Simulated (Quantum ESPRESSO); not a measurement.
## Collinear magnetic orders of VI3 with Quantum ESPRESSO

Aim: find out which collinear order of VI3 costs least.

Method: PBE with U = 3.2 eV on V d (ortho-atomic projectors); plane waves with GBRV 1.5 PBE potentials, no spin-orbit coupling, in Quantum ESPRESSO 7.5.

### Step 1. Starting point

Symmetry: Pm, No. 6, monoclinic system. The conventional cell has a = 10.426 Å, b = 3.690 Å, c = 10.798 Å, α = 90.00°, β = 118.54°, γ = 90.00°. V has 6 I at 2.80 to 2.81 Å nearest. Nearest to V lie 6 I at 2.80 to 2.81 Å. Nearest to I lie 2 V at 2.81 Å. I has 2 V at 2.80 Å nearest. Nearest to I lie 2 V at 2.81 Å. Farther neighbours and most contacts between anions are not listed.

The cell comes from Materials Project 2023-11-01, a database of computed structures, and need not be the stable phase.

### Step 2. Start 1: ferro ++

The signs are those of the starting moments on the seeded atoms, the atoms that are given a moment.

The input, pw.in:

```
&CONTROL
  calculation = 'scf'
  prefix = 'pwscf'
  outdir = './tmp'
  pseudo_dir = './pseudo'
  disk_io = 'nowf'
/
&SYSTEM
  ibrav = 0
  celldm(1) = 8
  nat = 8
  ntyp = 2
  ecutwfc = 40
  ecutrho = 280
  nbnd = 48
  occupations = 'smearing'
  smearing = 'fd'
  degauss = 0.00367493
  nspin = 2
  starting_magnetization(1) = 0.1538
  starting_magnetization(2) = 0
/
&ELECTRONS
  conv_thr = 1.6d-08
  electron_maxstep = 150
  mixing_beta = 0.3
/
ATOMIC_SPECIES
V      50.9415 v_pbe_v1.4.uspp.F.UPF
I     126.9045 i_pbe_v1.uspp.F.UPF
CELL_PARAMETERS alat
   2.4628437976402    0.0000000000000    0.0000000000000
   0.0000000000000    0.8716514109005    0.0000000000000
  -1.2184471505061    0.0000000000000    2.2407489169868
ATOMIC_POSITIONS crystal
V       0.6658519000    0.5000000000    0.3363186900
V       0.3333223700    0.0000000000    0.6634780000
I       0.7803594700    0.0000000000    0.2181002800
I       0.4360535500    0.0000000000    0.2146034100
I       0.7786081600    0.0000000000    0.5576680400
I       0.2207009000    0.5000000000    0.7831209500
I       0.5637445300    0.5000000000    0.7846518300
I       0.2213591200    0.5000000000    0.4420578100
K_POINTS automatic
6 6 6 0 0 0
HUBBARD {ortho-atomic}
U V-3d 3.2000
```

Run with:

```
OMP_NUM_THREADS=1 mpirun -n 4 pw.x -nk 4 -in pw.in > pw.out
```

The log of the run:

```text
Program PWSCF v.7.5 starts

     Message from routine setup:
     using ibrav=0 with symmetry is DISCOURAGED, use correct ibrav instead

     K-points division:     npool     =       4
     Subspace diagonalization in iterative solution of the eigenvalue problem:

     G-vector sticks info
     --------------------
     sticks:   dense  smooth     PW     G-vecs:    dense   smooth      PW
     Sum        3065    1743    517               194951    84113   13503

     Using Slab Decomposition

     bravais-lattice index     =            0
     lattice parameter (alat)  =       8.0000  a.u.
     unit-cell volume          =    2462.8778 (a.u.)^3
     number of atoms/cell      =            8
     number of atomic types    =            2
     number of electrons       =        68.00
     number of Kohn-Sham states=           48
     kinetic-energy cutoff     =      40.0000  Ry
     charge density cutoff     =     280.0000  Ry
     scf convergence threshold =      1.6E-08
     mixing beta               =       0.3000
     number of iterations used =            8  plain     mixing
     Exchange-correlation= SLA  PW   PBE  PBE
                           (   1   4   3   4   0   0   0)
     Hubbard projectors: ortho-atomic
     Hubbard parameters of DFT+U (Dudarev formulation) in eV:
     U(V-3d) =  3.2000

     Internal variables: lda_plus_u =T, lda_plus_u_kind = 0

     Internal variables: orbital_resolved =F, hub_pot_fix =F, apply_U = F

     celldm(1)=   8.000000  celldm(2)=   0.000000  celldm(3)=   0.000000
     celldm(4)=   0.000000  celldm(5)=   0.000000  celldm(6)=   0.000000

     crystal axes: (cart. coord. in units of alat)
               a(1) = (   2.462844   0.000000   0.000000 )
               a(2) = (   0.000000   0.871651   0.000000 )
               a(3) = (  -1.218447   0.000000   2.240749 )

     reciprocal axes: (cart. coord. in units 2 pi/alat)
               b(1) = (  0.406035 -0.000000  0.220789 )
               b(2) = (  0.000000  1.147248 -0.000000 )
               b(3) = (  0.000000  0.000000  0.446279 )

     PseudoPot. # 1 for V  read from file:
     v_pbe_v1.4.uspp.F.UPF
     Pseudo is Ultrasoft + core correction, Zval = 13.0
     Generated by new atomic code, or converted to UPF format
     Using radial grid of  853 points,  6 beta functions with:
                l(1) =   0
                l(2) =   0
                l(3) =   1
                l(4) =   1
                l(5) =   2
                l(6) =   2
     Q(r) pseudized with  8 coefficients,  rinner =    1.100   1.100   1.100
                                                       1.100   1.100

     PseudoPot. # 2 for I  read from file:
     i_pbe_v1.uspp.F.UPF
     Pseudo is Ultrasoft + core correction, Zval =  7.0
     Generated by new atomic code, or converted to UPF format
     Using radial grid of  893 points,  6 beta functions with:
                l(1) =   0
                l(2) =   0
                l(3) =   1
                l(4) =   1
                l(5) =   2
                l(6) =   2
     Q(r) pseudized with  8 coefficients,  rinner =    1.500   1.500   1.500
                                                       1.500   1.500

     atomic species   valence    mass     pseudopotential
     V                13.00    50.94150     V ( 1.00)
     I                 7.00   126.90450     I ( 1.00)

     Starting magnetic structure
     atomic species   magnetization
     V               0.154
     I               0.000

      2 Sym. Ops. (no inversion) found

   Cartesian axes

     site n.     atom                  positions (alat units)
         1        V      tau(   1) = (   1.2301027   0.4358257   0.7536057  )
         2        V      tau(   2) = (   0.0125081   0.0000000   1.4866876  )
         3        I      tau(   3) = (   1.6561598   0.0000000   0.4887080  )
         4        I      tau(   4) = (   0.8124489   0.0000000   0.4808724  )
         5        I      tau(   5) = (   1.2381012   0.0000000   1.2495941  )
         6        I      tau(   6) = (  -0.4106396   0.4358257   1.7547774  )
         7        I      tau(   7) = (   0.4323579   0.4358257   1.7582077  )
         8        I      tau(   8) = (   0.0065489   0.4358257   0.9905406  )

     number of k points=    80  Fermi-Dirac smearing, width (Ry)=  0.0037
                       cart. coord. in units 2pi/alat
        k(    1) = (   0.0000000   0.0000000   0.0000000), wk =   0.0046296
        k(    2) = (   0.0000000   0.0000000   0.0743799), wk =   0.0092593
        k(    3) = (   0.0000000   0.0000000   0.1487598), wk =   0.0092593
        k(    4) = (   0.0000000   0.0000000  -0.2231397), wk =   0.0046296
        k(    5) = (   0.0000000   0.1912079   0.0000000), wk =   0.0092593
        [... 75 further k-points ...]

     Dense  grid:   194951 G-vectors     FFT dimensions: ( 108,  40, 120)

     Smooth grid:    84113 G-vectors     FFT dimensions: (  80,  30,  90)

     Check: negative core charge=   -0.000002
     Generating pointlists ...
     new r_m :   0.2724 (alat units)  2.1790 (a.u.) for type    1
     new r_m :   0.2724 (alat units)  2.1790 (a.u.) for type    2

     Initial potential from superposition of free atoms

     starting charge      67.9969, renormalised to      68.0000

     negative rho (up, down):  1.109E-03 8.095E-04

     STARTING HUBBARD OCCUPATIONS:

     =================== HUBBARD OCCUPATIONS ===================
     ------------------------ ATOM    1 ------------------------
     Tr[ns(  1)] (up, down, total) =   3.00000  0.00000  3.00000
     Atomic magnetic moment for atom   1 =   3.00000
     [... lines left out ...]
     ------------------------ ATOM    2 ------------------------
     Tr[ns(  2)] (up, down, total) =   3.00000  0.00000  3.00000
     Atomic magnetic moment for atom   2 =   3.00000
     [... lines left out ...]
     Number of occupied Hubbard levels =    6.0000

     Atomic wfc used for Hubbard projectors are orthogonalized

     Starting wfcs are   44 randomized atomic wfcs +    4 random wfcs

     Self-consistent Calculation

     iteration #  1     ecut=    40.00 Ry     beta= 0.30
     Davidson diagonalization with overlap
     ethr =  1.00E-02,  avg # of iterations =  5.7

     =================== HUBBARD OCCUPATIONS ===================
     ------------------------ ATOM    1 ------------------------
     Tr[ns(  1)] (up, down, total) =   3.42588  0.53957  3.96545
     Atomic magnetic moment for atom   1 =   2.88631
     [... lines left out ...]
     ------------------------ ATOM    2 ------------------------
     Tr[ns(  2)] (up, down, total) =   3.42540  0.53890  3.96430
     Atomic magnetic moment for atom   2 =   2.88650
     [... lines left out ...]
     Number of occupied Hubbard levels =    7.9298

     Threshold (ethr) on eigenvalues was too large:
     Diagonalizing with lowered threshold

     Davidson diagonalization with overlap
     ethr =  3.41E-04,  avg # of iterations =  3.6

     negative rho (up, down):  3.272E-04 1.616E-03

     total energy              =    -683.84334929 Ry
     estimated scf accuracy    <       0.23372278 Ry

     total magnetization       =     4.00 Bohr mag/cell
     absolute magnetization    =     7.28 Bohr mag/cell

     iteration #  2     ecut=    40.00 Ry     beta= 0.30
     Davidson diagonalization with overlap
     ethr =  3.44E-04,  avg # of iterations =  3.8

     negative rho (up, down):  2.623E-04 1.908E-03

     total energy              =    -683.88902600 Ry
     estimated scf accuracy    <       0.36183836 Ry

     total magnetization       =     4.00 Bohr mag/cell
     absolute magnetization    =     5.76 Bohr mag/cell

     iteration #  3     ecut=    40.00 Ry     beta= 0.30
     Davidson diagonalization with overlap
     ethr =  3.44E-04,  avg # of iterations =  1.5

     negative rho (up, down):  0.000E+00 3.017E-03

     total energy              =    -683.94112967 Ry
     estimated scf accuracy    <       0.03596518 Ry

     total magnetization       =     4.00 Bohr mag/cell
     absolute magnetization    =     6.59 Bohr mag/cell

     [... further iterations left out ...]

     iteration # 45     ecut=    40.00 Ry     beta= 0.30
     Davidson diagonalization with overlap
     ethr =  3.35E-11,  avg # of iterations =  1.0

     negative rho (up, down):  0.000E+00 4.749E-03

     total energy              =    -683.94659547 Ry
     estimated scf accuracy    <       0.00000002 Ry

     total magnetization       =     4.00 Bohr mag/cell
     absolute magnetization    =     6.96 Bohr mag/cell

     iteration # 46     ecut=    40.00 Ry     beta= 0.30
     Davidson diagonalization with overlap
     ethr =  2.54E-11,  avg # of iterations =  1.0

     negative rho (up, down):  0.000E+00 4.749E-03

     total energy              =    -683.94659547 Ry
     estimated scf accuracy    <       0.00000002 Ry

     total magnetization       =     4.00 Bohr mag/cell
     absolute magnetization    =     6.96 Bohr mag/cell

     iteration # 47     ecut=    40.00 Ry     beta= 0.30
     Davidson diagonalization with overlap
     ethr =  2.51E-11,  avg # of iterations =  1.0

     negative rho (up, down):  0.000E+00 4.749E-03

     total energy              =    -683.94659546 Ry
     estimated scf accuracy    <       0.00000002 Ry

     total magnetization       =     4.00 Bohr mag/cell
     absolute magnetization    =     6.96 Bohr mag/cell

     iteration # 48     ecut=    40.00 Ry     beta= 0.30
     Davidson diagonalization with overlap
     ethr =  2.51E-11,  avg # of iterations =  1.0

     negative rho (up, down):  0.000E+00 4.749E-03

     Magnetic moment per site  (integrated on atomic sphere of radius R)
     atom   1 (R=0.272)  charge= 11.3351  magn=  2.3993
     atom   2 (R=0.272)  charge= 11.3343  magn=  2.3999
     atom   3 (R=0.272)  charge=  4.3086  magn= -0.1719
     atom   4 (R=0.272)  charge=  4.3106  magn= -0.1669
     atom   5 (R=0.272)  charge=  4.3125  magn= -0.1558
     atom   6 (R=0.272)  charge=  4.3092  magn= -0.1708
     atom   7 (R=0.272)  charge=  4.3096  magn= -0.1684
     atom   8 (R=0.272)  charge=  4.3124  magn= -0.1553

     End of self-consistent calculation

     =================== HUBBARD OCCUPATIONS ===================
     ------------------------ ATOM    1 ------------------------
     Tr[ns(  1)] (up, down, total) =   3.20196  0.48012  3.68208
     Atomic magnetic moment for atom   1 =   2.72184
     [... lines left out ...]
     ------------------------ ATOM    2 ------------------------
     Tr[ns(  2)] (up, down, total) =   3.20198  0.47959  3.68157
     Atomic magnetic moment for atom   2 =   2.72240
     [... lines left out ...]
     Number of occupied Hubbard levels =    7.3637

     Number of k-points >= 100: set verbosity='high' to print the bands.

     the Fermi energy is     2.1561 ev

!    total energy              =    -683.94659547 Ry
     estimated scf accuracy    <       0.00000001 Ry
     smearing contrib. (-TS)   =      -0.00375268 Ry
     internal energy E=F+TS    =    -683.94284279 Ry

     The total energy is F=E-TS. E is the sum of the following terms:
     one-electron contribution =    -408.67883658 Ry
     hartree contribution      =     220.05498217 Ry
     xc contribution           =    -329.81306178 Ry
     ewald contribution        =    -165.79567717 Ry
     Hubbard energy            =       0.28975058 Ry

     total magnetization       =     4.00 Bohr mag/cell
     absolute magnetization    =     6.96 Bohr mag/cell

     convergence has been achieved in  48 iterations

=------------------------------------------------------------------------------=
   JOB DONE.
=------------------------------------------------------------------------------=
```

It took 33 min on 4 MPI ranks of Arm Neoverse V1, shared host; peak memory 2.8 GiB; 2.2 h of CPU time.

Spin moment in the atom's sphere by atom:

```
atom  spin moment in the atom's sphere (μB)
  V1                                   2.40
  V2                                   2.40
  I3                                  -0.17
  I4                                  -0.17
  I5                                  -0.16
  I6                                  -0.17
  I7                                  -0.17
  I8                                  -0.16
```

Read from the output:

| Quantity | Value |
| --- | --- |
| smearing term TS | 0.05106 eV |
| magnetization | 4 μB |
| absolute magnetization | 6.963 μB |
| final state | ferromagnetic |

(Continued in part 2 of 2.)

[Logs and program files are shortened in this print: banners, set-up blocks, solver, clock and traceback lines can be left out without a mark of their own.]

[Logs are printed without paths, hosts, clocks, repeated set-up lines and the standing remarks that a program may print on its own settings, such as how far it seeks lower states.]

[Hosts, paths, dates, database ids (printed as entryN), source tags and the programs' standing remarks are cut or masked in the printed files.]

[Where a cell is said to come from a database of computed structures, the database is the Materials Project.]
